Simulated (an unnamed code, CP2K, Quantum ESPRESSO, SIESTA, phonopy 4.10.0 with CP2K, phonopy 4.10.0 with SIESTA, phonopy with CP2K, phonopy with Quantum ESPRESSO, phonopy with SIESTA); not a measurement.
# SnSe (Fm-3m): modes at Γ in several programs, part 2 of 2

Wanted: relaxed cell and Γ modes of SnSe (Fm-3m), from more than one program.

Quantum ESPRESSO 7.5; DFT LDA, plane waves, GBRV ultrasoft pseudopotentials (first level; the others are named where they enter).

So far, highest optical zone-centre mode (no LO-TO term) (cm⁻¹): step 5 (force constants by phonopy, Quantum ESPRESSO LDA (own cell)) 57.3.

### Step 7. From forces to phonons, SIESTA LDA DZP

Level of this step: DFT LDA, numerical atomic orbitals (DZP), PseudoDojo norm-conserving pseudopotentials converted to PSML (phonopy 4.10.0 with SIESTA).

Contents of phonons.py:

```python
import numpy as np
import phonopy

ph = phonopy.load('phonopy_disp.yaml', produce_fc=False, is_nac=False)
f = np.load('forces.npy')
ph.forces = f - f.mean(axis=1, keepdims=True)
ph.produce_force_constants()
ph.symmetrize_force_constants()
ph.run_qpoints([[0, 0, 0]])
print('THz', np.round(ph.qpoints.frequencies[0], 3))
ph.set_irreps([0, 0, 0], degeneracy_tolerance=0.05)
ph.show_irreps()
```

Run with:

```bash
$ python phonons.py
```

What it wrote:

```text
THz [0.    0.    0.    3.243 3.243 3.243]

-------------------------------
  Irreducible representations
-------------------------------
q-point: [0. 0. 0.]
Point group: m-3m
Point group at q-point: m-3m

Original rotation matrices:

     1         2         3         4         5         6
 --------  --------  --------  --------  --------  --------
  1  0  0  -1  0  0   1  1  1  -1 -1 -1   0  1  0   0 -1  0
  0  1  0   0 -1  0   0  0 -1   0  0  1   1  0  0  -1  0  0
  0  0  1   0  0 -1  -1  0  0   1  0  0  -1 -1 -1   1  1  1

     7         8         9        10        11        12
 --------  --------  --------  --------  --------  --------
  0  0 -1   0  0  1   0  0  1   0  0 -1  -1  0  0   1  0  0
  1  1  1  -1 -1 -1  -1 -1 -1   1  1  1   0 -1  0   0  1  0
  0 -1  0   0  1  0   1  0  0  -1  0  0   1  1  1  -1 -1 -1

    13        14        15        16        17        18
 --------  --------  --------  --------  --------  --------
 -1 -1 -1   1  1  1   0 -1  0   0  1  0   0  0  1   0  0 -1
  0  0  1   0  0 -1  -1  0  0   1  0  0   0  1  0   0 -1  0
  0  1  0   0 -1  0   0  0 -1   0  0  1  -1 -1 -1   1  1  1

    19        20        21        22        23        24
 --------  --------  --------  --------  --------  --------
 -1  0  0   1  0  0  -1 -1 -1   1  1  1   0 -1  0   0  1  0
  0  0 -1   0  0  1   1  0  0  -1  0  0   1  1  1  -1 -1 -1
  0 -1  0   0  1  0   0  0  1   0  0 -1  -1  0  0   1  0  0

    25        26        27        28        29        30
 --------  --------  --------  --------  --------  --------
  1  0  0  -1  0  0   1  1  1  -1 -1 -1   0  1  0   0 -1  0
 -1 -1 -1   1  1  1   0 -1  0   0  1  0   0  0  1   0  0 -1
  0  1  0   0 -1  0   0  0 -1   0  0  1   1  0  0  -1  0  0

    31        32        33        34        35        36
 --------  --------  --------  --------  --------  --------
  0  0 -1   0  0  1  -1 -1 -1   1  1  1   0 -1  0   0  1  0
[...]
37        38        39        40        41        42
 --------  --------  --------  --------  --------  --------
[...]
43        44        45        46        47        48
 --------  --------  --------  --------  --------  --------
[...]
Transformation matrix:

-0.500  0.000 -0.500
 0.000  0.500  0.500
 0.500  0.500  0.000

Rotation matrices after transformation matrix:

     E         i        C4        S4       C4^2       sgh
 --------  --------  --------  --------  --------  --------
[...]
C4        S4       C4^2       sgh       C2        sgd
 --------  --------  --------  --------  --------  --------
[...]
C4^2       sgh       C2        sgd       C3        S6
 --------  --------  --------  --------  --------  --------
[...]
C2        sgd       C3        S6        C4        S4
 --------  --------  --------  --------  --------  --------
[...]
C3        S6        C2        sgd       C3        S6
 --------  --------  --------  --------  --------  --------
[...]
C4        S4        C3        S6        C4        S4
 --------  --------  --------  --------  --------  --------
[...]
0  1  0   0 -1  0   0  0  1   0  0 -1   0  0  1   0  0 -1
  1  0  0  -1  0  0   1  0  0  -1  0  0   0 -1  0   0  1  0

    C3        S6        C2        sgd       C3        S6
 --------  --------  --------  --------  --------  --------
  0 -1  0   0  1  0  -1  0  0   1  0  0   0 -1  0   0  1  0
  0  0  1   0  0 -1   0  0  1   0  0 -1   0  0 -1   0  0  1
 -1  0  0   1  0  0   0  1  0   0 -1  0   1  0  0  -1  0  0

    C2        sgd       C3        S6        C4        S4
 --------  --------  --------  --------  --------  --------
 -1  0  0   1  0  0   0  1  0   0 -1  0   1  0  0  -1  0  0
  0  0 -1   0  0  1   0  0 -1   0  0  1   0  0 -1   0  0  1
  0 -1  0   0  1  0  -1  0  0   1  0  0   0  1  0   0 -1  0

Character table:

  1 (  -0.000): T1u
    ( 3,   0.0) ( 3, 180.0) ( 1,   0.0) ( 1, 180.0) ( 1, 180.0) ( 1,   0.0)
    ( 1,   0.0) ( 1, 180.0) ( 1, 180.0) ( 1,   0.0) ( 1, 180.0) ( 1,   0.0)
    ( 1, 180.0) ( 1,   0.0) ( 1, 180.0) ( 1,   0.0) ( 0,   0.0) ( 0,   0.0)
    ( 1, 180.0) ( 1,   0.0) ( 0,   0.0) ( 0,   0.0) ( 1,   0.0) ( 1, 180.0)
    ( 0,   0.0) ( 0,   0.0) ( 1, 180.0) ( 1,   0.0) ( 0,   0.0) ( 0,   0.0)
    ( 1,   0.0) ( 1, 180.0) ( 0,   0.0) ( 0,   0.0) ( 1,   0.0) ( 1, 180.0)
    ( 0,   0.0) ( 0,   0.0) ( 1, 180.0) ( 1,   0.0) ( 0,   0.0) ( 0,   0.0)
    ( 1, 180.0) ( 1,   0.0) ( 0,   0.0) ( 0,   0.0) ( 1,   0.0) ( 1, 180.0)

  4 (   3.243): T1u
    ( 3,   0.0) ( 3, 180.0) ( 1,   0.0) ( 1, 180.0) ( 1, 180.0) ( 1,   0.0)
    ( 1,   0.0) ( 1, 180.0) ( 1, 180.0) ( 1,   0.0) ( 1, 180.0) ( 1,   0.0)
    ( 1, 180.0) ( 1,   0.0) ( 1, 180.0) ( 1,   0.0) ( 0,   0.0) ( 0,   0.0)
    ( 1, 180.0) ( 1,   0.0) ( 0,   0.0) ( 0,   0.0) ( 1,   0.0) ( 1, 180.0)
    ( 0,   0.0) ( 0,   0.0) ( 1, 180.0) ( 1,   0.0) ( 0,   0.0) ( 0,   0.0)
    ( 1,   0.0) ( 1, 180.0) ( 0,   0.0) ( 0,   0.0) ( 1,   0.0) ( 1, 180.0)
    ( 0,   0.0) ( 0,   0.0) ( 1, 180.0) ( 1,   0.0) ( 0,   0.0) ( 0,   0.0)
    ( 1, 180.0) ( 1,   0.0) ( 0,   0.0) ( 0,   0.0) ( 1,   0.0) ( 1, 180.0)
```

Worked out from the results:

- highest optical zone-centre mode (no LO-TO term): 108.2 cm⁻¹
- lowest optical zone-centre mode: 108.2 cm⁻¹

No LO-TO term; unit eigenvectors of the mass-weighted matrix. The modes at Γ (shares of kinetic energy by element, %):

```csv
mode,frequency (cm⁻¹),symmetry,Sn %,Se %
1,0.0,T1u,60,40
2,0.0,T1u,60,40
3,0.0,T1u,60,40
4,108.2,T1u,40,60
5,108.2,T1u,40,60
6,108.2,T1u,40,60
```

The highest optical mode goes from 57 cm⁻¹ in the first level to 108 cm⁻¹ in the same cell.

### Step 8. Side by side: Quantum ESPRESSO LDA GBRV ultrasoft 40 (own cell) and SIESTA LDA DZP

Both runs label their modes, so like is set beside like.

The SIESTA run has an energy shift of 0.005 Ry.

Numbers from this step:

| Property | Result |
| --- | --- |
| root-mean-square difference | 50.88 cm⁻¹ |
| largest difference | 50.88 cm⁻¹ |

Optical modes, paired by symmetry label. Frequencies side by side, by row:

```csv
q (reciprocal lattice),mode,Quantum ESPRESSO LDA GBRV ultrasoft 40 (own cell) (cm⁻¹),SIESTA LDA DZP (cm⁻¹)
0 0 0,4,57.29,108.2
0 0 0,5,57.29,108.2
0 0 0,6,57.29,108.2
```

The largest difference on the solved modes is 50.9 cm⁻¹, 89 % of the first level's highest frequency, on a mode that goes from 57 to 108 cm⁻¹. With one functional a miss of this size is no scatter between programs: it points to the atomic-orbital basis or the pseudopotentials of the second run.

### Step 9. Displaced cells, SIESTA LDA SZP

Strictly confined atomic orbitals (SZP) keep the basis small; forces then carry an error of the basis and a ripple from the real-space grid.

This step: DFT LDA, numerical atomic orbitals (SZP), PseudoDojo norm-conserving pseudopotentials converted to PSML (SIESTA 5.4.2).

Contents of forces.py:

```python
import os
import numpy as np
from ase.io import read, write
from ase.units import Rydberg
from ase.calculators.siesta import Siesta
from ase.calculators.siesta.parameters import Species
from glob import glob

def calculator(label):
    return Siesta(label='siesta', directory=label, command='mpirun -n 4 siesta < PREFIX.fdf > PREFIX.out', xc='PW92', basis_set='SZP',
                  energy_shift=0.02 * Rydberg, mesh_cutoff=800 * Rydberg, spin='non-polarized', pseudo_path=os.path.abspath('pseudo'), symlink_pseudos=True,
                  species=[Species(symbol=e, basis_set='SZP', pseudopotential=e + '.psml') for e in ['Sn', 'Se']],
                  fdf_arguments={'kgrid.MonkhorstPack': ['8 0 0 0.0', '0 8 0 0.0', '0 0 8 0.0'], 'SCF.DM.Tolerance': 1e-6, 'MaxSCFIterations': 200, 'SCF.MustConverge': True,
                                 'ElectronicTemperature': '0.01 eV', 'SCF.Mixer.Weight': 0.2, 'SCF.Mixer.History': 8, 'Diag.ParallelOverK': True,
                                 'Grid.CellSampling': ['0.5 0.5 0.0', '0.5 0.0 0.5', '0.0 0.5 0.5']})

forces = []
for name in sorted(glob('POSCAR-*')):
    atoms = read(name, format='vasp')
    atoms.calc = calculator(name.replace('POSCAR', 'disp'))
    forces.append(atoms.get_forces())
    print(name, 'energy', round(atoms.get_potential_energy(), 6), 'eV  largest force', round(float(abs(forces[-1]).max()), 5), 'eV/A', flush=True)
np.save('forces.npy', np.array(forces))
```

Contents of POSCAR:

```
Sn Se
 1.0000000000000000
    -2.9334310999999991    0.0000000000000000    2.9334310999999982
     0.0000000000000000    2.9334310999999986    2.9334310999999986
    -2.9334310999999991    2.9334310999999982    0.0000000000000000
 Sn  Se 
   1   1
Direct
 -0.0000000000000000  0.0000000000000000 -0.0000000000000000
  0.4999999999999999  0.4999999999999999  0.5000000000000000
```

Contents of displace.py:

```python
import phonopy
from phonopy.interface.calculator import read_crystal_structure, write_supercells_with_displacements

cell, info = read_crystal_structure('POSCAR', interface_mode='vasp')
ph = phonopy.Phonopy(cell, supercell_matrix=[1, 1, 1], primitive_matrix='P')
ph.generate_displacements(distance=0.02)
write_supercells_with_displacements('vasp', ph.supercell, ph.supercells_with_displacements)
ph.save('phonopy_disp.yaml')
print(len(ph.supercells_with_displacements), 'displaced supercells of', len(ph.supercell), 'atoms')
```

Run with:

```bash
$ python displace.py
$ python forces.py
```

What it wrote:

```text
POSCAR-001 energy -5432.058594 eV  largest force 0.03549 eV/A
POSCAR-002 energy -5432.058585 eV  largest force 0.03509 eV/A
```

Worked out from the results:

* net force left over, by displaced cell: 3.40e-4, 4.60e-4 eV/Å

The largest force component is 0.035 eV/Å.

### Step 10. From forces to phonons, SIESTA LDA SZP

phonons.py is that of step 7.

Run with:

```bash
$ python phonons.py
```

What it wrote:

```text
THz [-0.    -0.     0.     3.576  3.576  3.576]

-------------------------------
  Irreducible representations
-------------------------------
q-point: [0. 0. 0.]
Point group: m-3m
Point group at q-point: m-3m

Original rotation matrices:

     1         2         3         4         5         6
 --------  --------  --------  --------  --------  --------
  1  0  0  -1  0  0   1  1  1  -1 -1 -1   0  1  0   0 -1  0
  0  1  0   0 -1  0   0  0 -1   0  0  1   1  0  0  -1  0  0
  0  0  1   0  0 -1  -1  0  0   1  0  0  -1 -1 -1   1  1  1

     7         8         9        10        11        12
 --------  --------  --------  --------  --------  --------
[...]
13        14        15        16        17        18
 --------  --------  --------  --------  --------  --------
[...]
37        38        39        40        41        42
[...]
43        44        45        46        47        48
[...]
Transformation matrix:

-0.500  0.000 -0.500
 0.000  0.500  0.500
 0.500  0.500  0.000

[...]
C4        S4       C4^2       sgh       C2        sgd
[...]
C4^2       sgh       C2        sgd       C3        S6
[...]
C2        sgd       C3        S6        C4        S4
[...]
C3        S6        C2        sgd       C3        S6
[...]
C4        S4        C3        S6        C4        S4
[...]
C3        S6        C2        sgd       C3        S6
 --------  --------  --------  --------  --------  --------
[...]
C2        sgd       C3        S6        C4        S4
 --------  --------  --------  --------  --------  --------
[...]
0  0 -1   0  0  1   0  0 -1   0  0  1   0  0 -1   0  0  1
  0 -1  0   0  1  0  -1  0  0   1  0  0   0  1  0   0 -1  0

Character table:

  1 (  -0.000): T1u
    ( 3,   0.0) ( 3, 180.0) ( 1,   0.0) ( 1, 180.0) ( 1, 180.0) ( 1,   0.0)
    ( 1,   0.0) ( 1, 180.0) ( 1, 180.0) ( 1,   0.0) ( 1, 180.0) ( 1,   0.0)
    ( 1, 180.0) ( 1,   0.0) ( 1, 180.0) ( 1,   0.0) ( 0,   0.0) ( 0,   0.0)
[...]
4 (   3.576): T1u
[...]
( 0,   0.0) ( 0,   0.0) ( 1, 180.0) ( 1,   0.0) ( 0,   0.0) ( 0,   0.0)
    ( 1, 180.0) ( 1,   0.0) ( 0,   0.0) ( 0,   0.0) ( 1,   0.0) ( 1, 180.0)
```

Worked out from the results:

| Item | Value |
| --- | --- |
| highest optical zone-centre mode (no LO-TO term) | 119.3 cm⁻¹ |
| lowest optical zone-centre mode | 119.3 cm⁻¹ |

No LO-TO term; unit eigenvectors of the mass-weighted matrix. The modes at Γ (shares of kinetic energy by element, %):

```csv
mode,frequency (cm⁻¹),symmetry,Sn %,Se %
1,0.0,T1u,60,40
2,0.0,T1u,60,40
3,0.0,T1u,60,40
4,119.3,T1u,40,60
5,119.3,T1u,40,60
6,119.3,T1u,40,60
```

The highest optical mode goes from 57 cm⁻¹ in the first level to 119 cm⁻¹ in the same cell.

### Step 11. Side by side: Quantum ESPRESSO LDA GBRV ultrasoft 40 (own cell) and SIESTA LDA SZP

The SIESTA run has an energy shift of 0.02 Ry.

Numbers from this step:

```
root-mean-square difference : 62 cm⁻¹
largest difference          : 62 cm⁻¹
```

Optical modes, paired by symmetry label. Frequencies side by side, by row:

```csv
q (reciprocal lattice),mode,Quantum ESPRESSO LDA GBRV ultrasoft 40 (own cell) (cm⁻¹),SIESTA LDA SZP (cm⁻¹)
0 0 0,4,57.29,119.3
0 0 0,5,57.29,119.3
0 0 0,6,57.29,119.3
```

The largest difference on the solved modes is 62.0 cm⁻¹, 108 % of the first level's highest frequency, on a mode that goes from 57 to 119 cm⁻¹. With one functional a miss of this size is no scatter between programs: it points to the atomic-orbital basis or the pseudopotentials of the second run.

### Step 12. Displaced cells, CP2K GFN1-xTB

Extended tight binding keeps a minimal basis and fitted matrix elements, to save cost against DFT; its parameters were fitted to molecules.

This step: GFN1-xTB tight binding, periodic (CP2K 2026.2).

Contents of forces.py:

```python
import os
import numpy as np
from ase.io import read, write
from ase.calculators.cp2k import CP2K
from glob import glob

INP = '''&FORCE_EVAL
 &DFT
  &QS
   METHOD xTB
   EPS_DEFAULT 1E-12
   &XTB
    GFN_TYPE 1
    DO_EWALD T
    CHECK_ATOMIC_CHARGES F
   &END
  &END
  &POISSON
   &EWALD
    EWALD_TYPE SPME
    ALPHA 1.0
    GMAX 75
   &END
  &END
  &KPOINTS
   SCHEME MONKHORST-PACK 8 8 8
   GAMMA_CENTERED T
  &END
  &SCF
   EPS_SCF 1E-6
   SCF_GUESS ATOMIC
   ADDED_MOS 8
   &DIAGONALIZATION
   &END
   &MIXING
    METHOD BROYDEN_MIXING
    ALPHA 0.2
    NBUFFER 10
   &END
   &SMEAR
    METHOD FERMI_DIRAC
    ELECTRONIC_TEMPERATURE 300
   &END
  &END
 &END
&END'''

def calculator(label):
    return CP2K(command='mpirun -n 4 cp2k.psmp -s', label=label, xc=None, basis_set=None, basis_set_file=None, potential_file=None,
                pseudo_potential=None, cutoff=None, max_scf=200, poisson_solver=None, stress_tensor=False, print_level='MEDIUM', inp=INP)

forces = []
for name in sorted(glob('POSCAR-*')):
    atoms = read(name, format='vasp')
    atoms.calc = calculator(name.replace('POSCAR', 'disp'))
    forces.append(atoms.get_forces())
    print(name, 'energy', round(atoms.get_potential_energy(), 6), 'eV  largest force', round(float(abs(forces[-1]).max()), 5), 'eV/A', flush=True)
    atoms.calc.close()
np.save('forces.npy', np.array(forces))
```

POSCAR is that of step 9.

Changes to displace.py since step 9:

```diff
@@ -5,3 +5,3 @@
 ph = phonopy.Phonopy(cell, supercell_matrix=[1, 1, 1], primitive_matrix='P')
-ph.generate_displacements(distance=0.02)
+ph.generate_displacements(distance=0.03)
 write_supercells_with_displacements('vasp', ph.supercell, ph.supercells_with_displacements)
```

Run with:

```bash
$ python displace.py
$ python forces.py
```

What it wrote:

```text
POSCAR-001 energy -163.252929 eV  largest force 0.04311 eV/A
POSCAR-002 energy -163.252929 eV  largest force 0.04311 eV/A
```

Numbers from this step:

| Quantity | Value |
| --- | --- |
| net force left over, by displaced cell | 0, 0 eV/Å |

The largest force component is 0.043 eV/Å.

### Step 13. From forces to phonons, CP2K GFN1-xTB

phonons.py is that of step 10.

Run with:

```bash
$ python phonons.py
```

What it wrote:

```text
THz [0.    0.    0.    3.236 3.236 3.236]

-------------------------------
  Irreducible representations
-------------------------------
q-point: [0. 0. 0.]
Point group: m-3m
Point group at q-point: m-3m

Original rotation matrices:

     1         2         3         4         5         6
 --------  --------  --------  --------  --------  --------
  1  0  0  -1  0  0   1  1  1  -1 -1 -1   0  1  0   0 -1  0
  0  1  0   0 -1  0   0  0 -1   0  0  1   1  0  0  -1  0  0
  0  0  1   0  0 -1  -1  0  0   1  0  0  -1 -1 -1   1  1  1

     7         8         9        10        11        12
 --------  --------  --------  --------  --------  --------
[...]
13        14        15        16        17        18
 --------  --------  --------  --------  --------  --------
[...]
37        38        39        40        41        42
[...]
43        44        45        46        47        48
[...]
Transformation matrix:

-0.500  0.000 -0.500
 0.000  0.500  0.500
 0.500  0.500  0.000

Rotation matrices after transformation matrix:

[...]
C4        S4       C4^2       sgh       C2        sgd
[...]
C4^2       sgh       C2        sgd       C3        S6
[...]
C2        sgd       C3        S6        C4        S4
[...]
C3        S6        C2        sgd       C3        S6
[...]
C4        S4        C3        S6        C4        S4
[...]
C3        S6        C2        sgd       C3        S6
 --------  --------  --------  --------  --------  --------
[...]
C2        sgd       C3        S6        C4        S4
 --------  --------  --------  --------  --------  --------
[...]
0  0 -1   0  0  1   0  0 -1   0  0  1   0  0 -1   0  0  1
  0 -1  0   0  1  0  -1  0  0   1  0  0   0  1  0   0 -1  0

Character table:

  1 (   0.000): T1u
    ( 3,   0.0) ( 3, 180.0) ( 1,   0.0) ( 1, 180.0) ( 1, 180.0) ( 1,   0.0)
    ( 1,   0.0) ( 1, 180.0) ( 1, 180.0) ( 1,   0.0) ( 1, 180.0) ( 1,   0.0)
    ( 1, 180.0) ( 1,   0.0) ( 1, 180.0) ( 1,   0.0) ( 0,   0.0) ( 0,   0.0)
[...]
4 (   3.236): T1u
[...]
( 0,   0.0) ( 0,   0.0) ( 1, 180.0) ( 1,   0.0) ( 0,   0.0) ( 0,   0.0)
    ( 1, 180.0) ( 1,   0.0) ( 0,   0.0) ( 0,   0.0) ( 1,   0.0) ( 1, 180.0)
```

Worked out from the results:

```yaml
highest_optical_zone_centre_mode_no_lo_to_term: 108.0 cm⁻¹
lowest_optical_zone_centre_mode: 108.0 cm⁻¹
```

No LO-TO term; unit eigenvectors of the mass-weighted matrix. Modes at Γ, with each element's share of the kinetic energy:

```csv
mode,frequency (cm⁻¹),symmetry,Sn %,Se %
1,0.0,T1u,60,40
2,0.0,T1u,60,40
3,0.0,T1u,60,40
4,108.0,T1u,40,60
5,108.0,T1u,40,60
6,108.0,T1u,40,60
```

The highest optical mode goes from 57 cm⁻¹ in the first level to 108 cm⁻¹ in the same cell, which was relaxed with LDA and not with GFN1-xTB.

### Step 14. Side by side: Quantum ESPRESSO LDA GBRV ultrasoft 40 (own cell) and CP2K GFN1-xTB

Numbers from this step:

| Quantity | Value |
| --- | --- |
| root-mean-square difference | 50.67 cm⁻¹ |
| largest difference | 50.67 cm⁻¹ |

Optical modes, paired by symmetry label. Frequencies side by side, by row:

```csv
q (reciprocal lattice),mode,Quantum ESPRESSO LDA GBRV ultrasoft 40 (own cell) (cm⁻¹),CP2K GFN1-xTB (cm⁻¹)
0 0 0,4,57.29,108
0 0 0,5,57.29,108
0 0 0,6,57.29,108
```

The largest difference on the solved modes is 50.7 cm⁻¹, 88 % of the first level's highest frequency, on a mode that goes from 57 to 108 cm⁻¹.

### Step 15. All levels side by side

Results are set side by side.

Optical modes at the zone centre, no LO-TO term. Levels:

```csv
level,volume (Å³/atom),highest (cm⁻¹),median (cm⁻¹),lowest optical (cm⁻¹),imaginary modes
Quantum ESPRESSO LDA GBRV ultrasoft 40 (own cell),25.24,57.3,57.3,57.3,0
SIESTA LDA DZP,25.24,108.2,108.2,108.2,0
SIESTA LDA SZP,25.24,119.3,119.3,119.3,0
CP2K GFN1-xTB,25.24,108,108,108,0
```

The highest mode spans 57.3 to 119.3 cm⁻¹ over the rows.

### Step 16. Summary of results

```yaml
space_group_after_relaxation: Fm-3m
highest_and_lowest_optical_mode_quantum_espresso_lda_gbrv_ultrasoft_40_own_cell: 57 and 57 cm⁻¹
highest_and_lowest_optical_mode_siesta_lda_dzp: 108 and 108 cm⁻¹
highest_and_lowest_optical_mode_siesta_lda_szp: 119 and 119 cm⁻¹
highest_and_lowest_optical_mode_cp2k_gfn1_xtb: 108 and 108 cm⁻¹
highest_optical_zone_centre_mode_no_lo_to_term_first_level: 57.3 cm⁻¹
```

With Quantum ESPRESSO LDA the optical modes of SnSe at the zone centre lie at 57 cm⁻¹, so it is stable at Γ. Without the LO-TO term the highest polar mode is the transverse one. In the first level's cell, CP2K GFN1-xTB misses Quantum ESPRESSO LDA GBRV ultrasoft 40 by 88 %, and SIESTA LDA SZP, the farthest, misses it by 108 % of its highest frequency (root mean square). Of the further levels SIESTA LDA DZP and CP2K GFN1-xTB stand closest, 0.37 % apart by the same measure, nearer to each other than either is to the first. No row of the table has an imaginary mode at the zone centre; other wavevectors were not solved. No LO-TO term was added to the displaced-cell results, so polar modes near Γ lack their splitting. Fitted and semiempirical models are trusted only near the systems that they were fitted to. These are harmonic frequencies at zero temperature: anharmonic shifts and linewidths and thermal expansion are left out. The unnamed code's run uses PAW files made for PBE under another functional.

[Host names and launcher messages were left out of these logs when they were recorded.]

[Logs are printed without paths, hosts, clocks, repeated set-up lines and the standing remarks that a program may print on its own settings, such as how far it seeks lower states.]

[Hosts, paths, dates, database ids (printed as entryN), source tags and the programs' standing remarks are cut or masked in the printed files.]
